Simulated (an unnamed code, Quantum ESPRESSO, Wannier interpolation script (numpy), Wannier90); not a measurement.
# Do two codes agree on the Hall response of NbC?, part 2 of 2

Aim: run one cell of NbC through two programs and see how far the Hall conductivities agree.

unnamed code, and Quantum ESPRESSO with Wannier90; PBE, plane waves, spinors with spin–orbit coupling; Wannier interpolation.

So far. Step 4 (Berry-phase sums): On the meshes from coarse to fine the spin Hall component z:xy at 300 K reads -103, -110 and -106 (hbar/e) S/cm. The last step changes it by about 4 %. Step 5 (SCF on spinors, Quantum ESPRESSO): The run, held to time reversal, converged; its Fermi energy lies at 18.96 eV on this program's zero.

## (9) Sums over the zone

Level of this step: Wannier interpolation of PBE plane-wave DFT on spinors with spin-orbit coupling, PseudoDojo norm-conserving fully relativistic potentials; rigid bands, intrinsic parts (Wannier interpolation script (numpy)).

The same sums are made on Wannier90's model.

A script takes Wannier90's subspace and gauge as they are, with no iterations of its own, and reads the exact spin matrices. Pairs of states closer than 0.02 eV are damped in the spin and orbital sums (the key broadening serves the optics alone). Meshes are rounded to multiples of the Wannier mesh, and the results are averaged over the point group, which imposes its zeros and equalities. The key l_leaves_out drops the listed p shells from the orbital operator. 

File berry.in:

```
seed = w
model = wannier90
reduce_mesh = true
fermi_energy = 18.95953
temperature = 300
threads = 2
electrons = 9
meshes = 30 30 30  65 65 65  95 95 95
outer_window = 5.33 59.51
frozen_window = 5.33 21.96
l_leaves_out = 2  # p shells of the metals
broadening = 0.1
```

On the command line:

```
$ python berry.py berry.in
```

Output:

```text
Wannier interpolation of Berry-phase quantities

 bands 54, functions 26, k-points 125 (5 5 5), neighbours 8
 states in the outer window: 46 to 52; frozen: 12 to 18
 subspace: Omega_I = 20.0088 A^2 [...]; least singular value of the projections 5.19e-02; [...]; share on the trial orbitals 0.9774
 total spread 34.8723 A^2
   n      centre (A)                     spread (A^2)
   1    0.0000    0.0000    0.0000     2.2107
   2    0.0000    0.0000    0.0000     2.2107
   3    0.0000    0.0000    0.0000     2.3278
   4    0.0000    0.0000    0.0000     2.3278
   5    0.0000    0.0000    0.0000     2.3278
   6    0.0000    0.0000    0.0000     2.3278
[...]
sums are averaged over 96 operations of the point group (48 with time reversal)
 Fermi level of the model for 9 electrons at 300 K: 19.0072 eV (+48 meV from the typed one)
 model ready after 5 s

 anomalous Hall conductivity at the Fermi level (S/cm)
   mesh            T = 0: yz          zx          xy    |  T: yz          zx          xy       seconds   points summed
   30   30   30          0.0         0.0         0.0  |         0.0         0.0         0.0      15.5     27000
   65   65   65          0.0         0.0         0.0  |         0.0         0.0         0.0       6.1     10500
   95   95   95          0.0         0.0         0.0  |         0.0         0.0         0.0      15.7     27500
 mesh 30 30 30: spin Hall z:xy x:yz y:zx    -102.8    -102.8    -102.8; orbital    2289.9    2289.9    2289.9; Nernst   0.000   0.000   0.000
 mesh 65 65 65: spin Hall z:xy x:yz y:zx    -110.1    -110.1    -110.1; orbital    2288.7    2288.7    2288.7; Nernst   0.000   0.000   0.000
 mesh 95 95 95: spin Hall z:xy x:yz y:zx    -105.3    -105.3    -105.3; orbital    2288.1    2288.1    2288.1; Nernst   0.000   0.000   0.000
 largest part removed by the averaging on the shifted mesh 30 30 30 (noise of model and mesh): ahc 0, shc 13, ohc 70

 at the Fermi level, T = 300 K: states below 9.000, density of states 0.738 /eV a cell
[...]
plasma energies xx yy zz (eV):    7.487    7.487    7.487
[...]
spin Hall conductivity ((hbar/e) S/cm); rows current, columns field
   x         0.0        0.0        0.0
             0.0        0.0     -105.3
             0.0      105.3        0.0
   y         0.0        0.0      105.3
             0.0        0.0        0.0
          -105.3        0.0        0.0
   z         0.0     -105.3        0.0
           105.3        0.0        0.0
             0.0        0.0        0.0
 orbital (atom-centred) Hall conductivity ((hbar/e) S/cm); rows current, columns field
   x         0.0        0.0        0.0
             0.0        0.0     2288.1
             0.0    -2288.1        0.0
   y         0.0        0.0    -2288.1
             0.0        0.0        0.0
          2288.1        0.0        0.0
   z         0.0     2288.1        0.0
         -2288.1        0.0        0.0
             0.0        0.0        0.0
[...]
done after 42 s
```

Run time: 42 s. Hardware: 2 threads of Arm Neoverse V2, shared host; peak memory 0.36 GiB; 82 s of CPU time.

Counting electrons on the dense mesh moves the Fermi energy by +48 meV from the typed one; the mesh and smearing of the self-consistent run and the miss of the model all enter. All sums of the script use the moved value.

The model follows the run's bands within 1.5 eV of the Fermi energy to 18 meV r.m.s. and 116 meV at worst, inside the 50 and 400 meV that were set as limits.

On the meshes from coarse to fine the spin Hall component z:xy at 300 K reads -103, -110 and -105 (hbar/e) S/cm. The last step changes it by about 5 %.

## (10) The two chains compared

Potentials: PAW in the unnamed code, norm-conserving in Quantum ESPRESSO. Cutoffs 420 and 952.4 eV, self-consistent meshes 8×8×8 and 6×6×6, smearing 0.05 and 0.05 eV.

```tsv
quantity	unnamed code	Quantum ESPRESSO
spin Hall conductivity ((hbar/e) S/cm)	-106	-105
miss along the path near the Fermi energy, r.m.s. (eV)	0.02128	0.0178
```

The runs together, line z:xy. The spin Hall conductivity, z:xy by shift of the Fermi energy, zero at the neutral filling; values in (hbar/e) S/cm:

```tsv
shift of the Fermi energy (eV)	unnamed code	Quantum ESPRESSO
-1.50	-494	-487
-1.40	-402	-381
-1.30	-309	-266
-1.20	-157	-148
-1.10	-109	-106
-1.00	-103	-99.7
-0.90	-194	-179
-0.80	-215	-232
-0.65	-154	-157
-0.55	-145	-144
-0.45	-128	-129
-0.35	-122	-121
-0.25	-133	-131
-0.15	-124	-121
-0.05	-111	-111
0.00	-106	-105
0.05	-104	-104
0.15	-99.3	-98.9
0.25	-94.6	-89.9
0.35	-93.7	-87.8
0.45	-116	-116
0.55	-114	-114
0.65	-108	-107
0.80	-124	-112
0.90	-125	-129
1.00	-132	-130
1.10	-118	-117
1.20	-130	-125
1.30	-105	-110
1.40	-63.1	-40.2
1.50	-59.4	-39.6
```

## (11) By hand

The volume an atom is 11.16 Å³, and its cube root, d = 2.23 Å, serves as a length scale. One conductance quantum over that length gives (e²/h)/d = 3.874×10⁻⁵ S / 2.23×10⁻⁸ cm = 1737 S/cm. The computed -105 (ħ/e) × S/cm is -0.06 of that. For a sample with a resistivity of 50 μΩ cm (σ = 2×10⁴ S/cm, a value assumed for the example) the spin Hall angle, θ = (2e/ħ) σ_s/σ, would be 2 × -105/20000 = -1.1 %; authors who leave out the factor 2 quote half of that.

## (12) Outcome

| Property | Result |
| --- | --- |
| spin Hall conductivity, the unnamed code | -106 (hbar/e) S/cm |
| spin Hall conductivity, Quantum ESPRESSO | -105 (hbar/e) S/cm |

**Reading.** The spin Hall conductivities, -106 and -105, differ by 0.94 % of the larger, which lies inside the last mesh step of the sums (4.8), so no difference between the programs is shown. Over the scan the two curves (z:xy) lie furthest apart at a shift of -1.30 eV (-309 against -266), which is 8.7 % of the larger curve's peak. Both models are summed by one script on like meshes, so this tests the states and the Wannier functions, not the sum. The spin operators differ too: projected for the unnamed code, exact for Quantum ESPRESSO. postw90, at 0 K, on coarse meshes and at the typed Fermi energy (-48 meV from the one used above), gives a spin Hall component z:xy of -72.7 on 20×20×20; sums at 0 K on such meshes scatter, so these are rough checks. The orbital Hall values in the logs, 2453 and 2288, rest on different operators (the key l_leaves_out is set in one alone) and can't be compared. Only the intrinsic part is computed; wherever there are carriers, scattering adds side-jump and skew parts of either sign.

[Logs and program files are shortened in this print: banners, set-up blocks, solver, clock and traceback lines can be left out without a mark of their own.]

[Logs are printed without paths, hosts, clocks, repeated set-up lines and the standing remarks that a program may print on its own settings, such as how far it seeks lower states.]

[Hosts, paths, dates, database ids (printed as entryN), source tags and the programs' standing remarks are cut or masked in the printed files.]

[Where a cell is said to come from a database of computed structures, the database is the Materials Project.]

[Lattice constants of own cells that a recipe calls measured were typed without a cited source.]

[This study's Quantum ESPRESSO runs used version 7.5.]
